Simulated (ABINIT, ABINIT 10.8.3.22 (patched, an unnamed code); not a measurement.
# A GW chain in ABINIT: NbAgO3 (Pm-3m)

Aim: the G0W0 gap of NbAgO3 (Pm-3m) on LDA, step by step.

Main program and level: ABINIT 10.8.3.22 (patched build); LDA and many-body steps on it, plane waves.

### Step 1. The starting structure

Symmetry: Pm-3m, No. 221, cubic system. Conventional cell: a = 4.024 Å, b = 4.024 Å, c = 4.024 Å, α = 90.00°, β = 90.00°, γ = 90.00°. Nearest to Nb lie 6 O at 2.01 Å. Ag has 12 O at 2.85 Å nearest. O has 2 Nb at 2.01 Å nearest. Farther neighbours and most contacts between anions are not listed.

The cell and positions are those that the Materials Project relaxed with its own functionals (PBE, PBE+U or r2SCAN), kept fixed.

### Step 2. Ground state

This step: ABINIT 10.8.3.22 (patched build); DFT, LDA, plane waves, norm-conserving pseudopotentials.

The ground-state density comes first.

File run.abi:

```
acell 3*1.0 Angstrom
rprim 
  4.023986000000 0.000000000000 0.000000000000
  0.000000000000 4.023986000000 0.000000000000
  0.000000000000 0.000000000000 4.023986000000
ntypat 3
znucl 41 47 8
natom 5
typat 1 2 3 3 3
xred 
  0.000000000000 0.000000000000 0.000000000000
  0.500000000000 0.500000000000 0.500000000000
  0.500000000000 0.000000000000 0.000000000000
  0.000000000000 0.500000000000 0.000000000000
  0.000000000000 0.000000000000 0.500000000000
pp_dirpath "pseudos"
pseudos "Nb.upf, Ag.upf, O.upf"
ecut 39
ngkpt 6 6 6
nshiftk 1
shiftk 0 0 0
kptopt 1
chksymbreak 0
nband 31
occopt 1
tolvrs 1e-10
nstep 60
prtwf 0
optforces 0
optstress 0
indata_prefix "in"
outdata_prefix "out"
tmpdata_prefix "tmp"
```

Run with:

```console
abinit run.abi > log
```

Numbers of over 12 decimals in the logs are rounded to 6 here.

The program printed:

```text
.Version 10.8.3.22 of ABINIT. v10.8.2 released Aug 2026.

 Symmetries : space group Pm -3 m (#221); Bravais cP (primitive cubic)
================================================================================
 Values of the parameters that define the memory need of the present run
     intxc =       0    ionmov =       0      iscf =       7    lmnmax =       6
     lnmax =       6     mgfft =      45  mpssoang =       3    mqgrid =    3001
     natom =       5  nloc_mem =       1    nspden =       1   nspinor =       1
    nsppol =       1      nsym =      48    n1xccc =    2501    ntypat =       3
    occopt =       1   xclevel =       1
-    mband =          31        mffmem =           1         mkmem =          20
       mpw =        5141          nfft =       91125          nkpt =          20
================================================================================
  Rough estimation (10% accuracy) of disk space for files :
================================================================================

--------------------------------------------------------------------------------
------------- Echo of variables that govern the present computation ------------
--------------------------------------------------------------------------------
 -outvars: echo values of preprocessed input variables --------
            acell      1.8897261259E+00  1.8897261259E+00  1.8897261259E+00 Bohr

      chksymbreak           0
             ecut      3.90000000E+01 Hartree
-          fftalg         112

              ixc       -1012
              kpt      0.00000000E+00  0.00000000E+00  0.00000000E+00
                       1.66666667E-01  0.00000000E+00  0.00000000E+00
                       3.33333333E-01  0.00000000E+00  0.00000000E+00
                       5.00000000E-01  0.00000000E+00  0.00000000E+00
                       1.66666667E-01  1.66666667E-01  0.00000000E+00
                       3.33333333E-01  1.66666667E-01  0.00000000E+00
                       5.00000000E-01  1.66666667E-01  0.00000000E+00
                       3.33333333E-01  3.33333333E-01  0.00000000E+00
                       5.00000000E-01  3.33333333E-01  0.00000000E+00
   [... 9 further rows ...]
                       5.00000000E-01  5.00000000E-01  3.33333333E-01
                       5.00000000E-01  5.00000000E-01  5.00000000E-01
         kptrlatt        6    0    0      0    6    0      0    0    6
          kptrlen      4.56253888E+01
P           mkmem          20
            natom           5
            nband          31
            ngfft          45      45      45
             nkpt          20
            nstep          60
             nsym          48
           ntypat           3
              occ      2.000000  2.000000  2.000000  2.000000  2.000000  2.000000
                       2.000000  2.000000  2.000000  2.000000  2.000000  2.000000
                       2.000000  2.000000  2.000000  2.000000  2.000000  2.000000
                       2.000000  2.000000  2.000000  2.000000  2.000000  2.000000
                       2.000000  0.000000  0.000000  0.000000  0.000000  0.000000
                       0.000000
        optforces           0
        optstress           0
            prtwf           0
            rprim      4.0239860000E+00  0.0000000000E+00  0.0000000000E+00
[...]
spgroup         221

           tolvrs      1.00000000E-10

             xred      0.0000000000E+00  0.0000000000E+00  0.0000000000E+00
[...]
znucl       41.00000   47.00000    8.00000

================================================================================

 chkinp: Checking input parameters for consistency.

================================================================================
== DATASET  1 ==================================================================
-   mpi_nproc: 1, omp_nthreads: -1 (-1 if OMP is not activated)

--- !DatasetInfo
iteration_state: {dtset: 1, }
dimensions: {natom: 5, nkpt: 20, mband: 31, nsppol: 1, nspinor: 1, nspden: 1, mpw: 5141, }
cutoff_energies: {ecut:  39.0, pawecutdg:  -1.0, }
electrons: {nelect:   5.00000000E+01, charge:   0.00000000E+00, occopt:   1.00000000E+00, tsmear:   1.00000000E-02, }

 Real(R)+Recip(G) space primitive vectors, cartesian coordinates (Bohr,Bohr^-1):
 R(1)=  7.6042315  0.0000000  0.0000000  G(1)=  0.1315057  0.0000000  0.0000000
 R(2)=  0.0000000  7.6042315  0.0000000  G(2)=  0.0000000  0.1315057  0.0000000
 R(3)=  0.0000000  0.0000000  7.6042315  G(3)=  0.0000000  0.0000000  0.1315057
 Unit cell volume ucvol=  4.3970964E+02 bohr^3
 Angles (23,13,12)=  9.00000000E+01  9.00000000E+01  9.00000000E+01 degrees

 getcut: wavevector=  0.0000  0.0000  0.0000  ngfft=  45  45  45
         ecut(hartree)=     39.000   => boxcut(ratio)=   2.05826

--- Pseudopotential description ------------------------------------------------
- Nb Generated using ONCVPSP code by D. R. Hamann
- 41.00000  13.00000  180309                  znucl, zion, pspdat
12 -1012 2 -1 1640                            pspcod,pspxc,lmax,lloc,mmax
     nproj     2     2     2
  pspatm : epsatm=   15.61732872
         --- l  ekb(1:nproj) -->
[...]
pspatm: atomic psp has been read  and splines computed

- Ag Generated using ONCVPSP code by D. R. Hamann
- 47.00000  19.00000  180309                  znucl, zion, pspdat
12 -1012 2 -1 1484                            pspcod,pspxc,lmax,lloc,mmax
     nproj     2     2     2
  pspatm : epsatm=   27.75151743
         --- l  ekb(1:nproj) -->
[...]
pspatm: atomic psp has been read  and splines computed

- O Generated using ONCVPSP code by D. R. Hamann
-  8.00000   6.00000  201201                  znucl, zion, pspdat
12 -1012 2 -1 926                             pspcod,pspxc,lmax,lloc,mmax
     nproj     2     2     1
  pspatm : epsatm=    6.27558587
         --- l  ekb(1:nproj) -->
[...]
2   -1.033686
 pspatm: atomic psp has been read  and splines computed

   3.10978019E+03                                ecore*ucvol(ha*bohr**3)
--------------------------------------------------------------------------------

_setup2: Arith. and geom. avg. npw (full set) are    5112.764    5112.742

================================================================================

--- !BeginCycle
iteration_state: {dtset: 1, }
solver: {iscf: 7, nstep: 60, nline: 4, wfoptalg: 0, }
tolerances: {tolvrs: 1.00E-10, }

     iter   Etot(hartree)      deltaE(h)  residm     vres2
 ETOT  1  -265.97125285407    -2.660E+02 1.945E-01 2.693E+03
 ETOT  2  -262.75320684493     3.218E+00 7.180E-02 1.302E+04
 ETOT  3  -266.82880093602    -4.076E+00 2.713E-02 5.492E+02
 ETOT  4  -266.89221318789    -6.341E-02 4.125E-02 2.596E+02
 ETOT  5  -266.90266980823    -1.046E-02 2.274E-03 1.881E+02
 ETOT  6  -266.93848040897    -3.581E-02 3.170E-03 8.169E+00
 ETOT  7  -266.94079829122    -2.318E-03 6.980E-04 1.218E-01
 ETOT  8  -266.94076231891     3.597E-05 3.363E-04 2.705E-01
 ETOT  9  -266.94080905058    -4.673E-05 2.226E-04 4.209E-03
 ETOT 10  -266.94080966346    -6.129E-07 1.847E-04 6.937E-05
 ETOT 11  -266.94080968771    -2.425E-08 1.158E-04 1.345E-07
 ETOT 12  -266.94080968771     1.023E-12 9.114E-05 2.716E-07
 ETOT 13  -266.94080968777    -5.423E-11 5.667E-05 8.144E-10
 ETOT 14  -266.94080968777    -7.049E-12 4.442E-05 9.082E-13

 At SCF step   14       vres2   =  9.08E-13 < tolvrs=  1.00E-10 =>converged.

--- !ResultsGS
iteration_state: {dtset: 1, }
comment   : Summary of ground state results
lattice_vectors:
- [  7.6042315,   0.0000000,   0.0000000, ]
- [  0.0000000,   7.6042315,   0.0000000, ]
- [  0.0000000,   0.0000000,   7.6042315, ]
lattice_lengths: [   7.60423,    7.60423,    7.60423, ]
lattice_angles: [ 90.000,  90.000,  90.000, ] # degrees, (23, 13, 12)
lattice_volume:   4.3970964E+02
convergence: {deltae: -7.049E-12, res2:  9.082E-13, residm:  4.442E-05, diffor:  0.000E+00, }
etotal    :  -2.66940810E+02
entropy   :   0.00000000E+00
fermie    :   2.14156995E-01
cartesian_stress_tensor: null
pressure_GPa: null
xred      :
- [  0.0000E+00,   0.0000E+00,   0.0000E+00, Nb]
- [  5.0000E-01,   5.0000E-01,   5.0000E-01, Ag]
- [  5.0000E-01,   0.0000E+00,   0.0000E+00,  O]
- [  0.0000E+00,   5.0000E-01,   0.0000E+00,  O]
- [  0.0000E+00,   0.0000E+00,   5.0000E-01,  O]
cartesian_forces: null
force_length_stats: {min: null, max: null, mean: null, }

 Integrated electronic density in atomic spheres:
 ------------------------------------------------
 Atom  Sphere_radius  Integrated_density
[...]
================================================================================

 ----iterations are completed or convergence reached----

 Mean square residual over all n,k,spin=   12.099E-08; max=  44.418E-06
 reduced coordinates (array xred) for    5 atoms
       0.000000000000      0.000000000000      0.000000000000
       0.500000000000      0.500000000000      0.500000000000
       0.500000000000      0.000000000000      0.000000000000
       0.000000000000      0.500000000000      0.000000000000
       0.000000000000      0.000000000000      0.500000000000
 rms dE/dt=  0.0000E+00; max dE/dt=  0.0000E+00; dE/dt below (all hartree)
    1       0.000000000000      0.000000000000      0.000000000000
    2       0.000000000000      0.000000000000      0.000000000000
    3       0.000000000000      0.000000000000      0.000000000000
    4       0.000000000000      0.000000000000      0.000000000000
    5       0.000000000000      0.000000000000      0.000000000000

 cartesian coordinates (angstrom) at end:
    1      0.000000     0.000000     0.000000
    2      2.011993     2.011993     2.011993
    3      2.011993     0.000000     0.000000
    4      0.000000     2.011993     0.000000
    5      0.000000     0.000000     2.011993
 length scales=  1.889726125908  1.889726125908  1.889726125908 bohr
              =  1.000000000000  1.000000000000  1.000000000000 angstroms
 prteigrs : about to open file out_EIG
 Fermi (or HOMO) energy (hartree) =   0.21416   Average Vxc (hartree)=  -0.44038
 Eigenvalues (hartree) for nkpt=  20  k points:
 kpt#   1, nband= 31, wtk=  0.00463, kpt=  0.0000  0.0000  0.0000 (reduced coord)
  -3.05157   -1.81064   -1.71387   -1.71387   -1.71387   -0.93303   -0.93303   -0.93303
  -0.41798   -0.39664   -0.39664    0.10770    0.10770    0.10770    0.15233    0.15233
   0.15515    0.15515    0.15515    0.16501    0.16501    0.16501    0.17375    0.17375
   0.17375    0.26780    0.26780    0.26780    0.26939    0.39725    0.39725
 prteigrs : prtvol=0 or 1, do not print more k-points.

--- !EnergyTerms
iteration_state     : {dtset: 1, }
comment             : Components of total free energy in Hartree
kinetic             :  1.03861638310257E+02
hartree             :  6.19266877515894E+01
xc                  : -4.82323477290264E+01
Ewald energy        : -1.82498249002306E+02
psp_core            :  7.07234938100159E+00
local_psp           : -2.06635366149740E+02
non_local_psp       : -2.43552224954869E+00
total_energy        : -2.66940809687773E+02
total_energy_eV     : -7.26382947722889E+03
band_energy         : -2.43342393724161E+01

== END DATASET(S) ==============================================================
================================================================================

 -outvars: echo values of variables after computation  --------
           etotal     -2.6694080969E+02
            nband          31
             nkpt          20
          spgroup         221
 [... the other variables as echoed above ...]

 Calculation completed.
```

It took 2.5 min on 1 MPI rank of Arm Neoverse V1, shared host; peak memory 0.12 GiB.

Numbers from this step:

| Item | Value |
| --- | --- |
| total energy | -7263.8295 eV |
| gap | 1.309 eV |
| k of the valence top | 0.5, 0.5, 0 |
| k of the conduction bottom | 0.5, 0, 0 |
| least direct gap | 1.513 eV |

The gap is indirect, with the least direct gap 0.20 eV higher.

[end of part 1 of 3]

[Paths, hosts, dates, memory and timing lines, banners, echoed tables and standing remarks are left out of the program output.]

[Logs are printed without paths, hosts, clocks, repeated set-up lines and the standing remarks that a program may print on its own settings, such as how far it seeks lower states.]

[Runs of the session that timed out or met a known fault of the program may be left out.]

[Hosts, paths, dates, database ids (printed as entryN), source tags and the programs' standing remarks are cut or masked in the printed files.]

[G0W0 gaps are taken among the corrected bands and points alone; a level outside them can change the order at an edge.]

[Where the unnamed code stands beside ABINIT at settings called matched, ABINIT's density can come from a denser mesh and the files from another edition; pairs whose starting gaps differed by over 0.03 eV were left out, so agreement reads better than it is.]
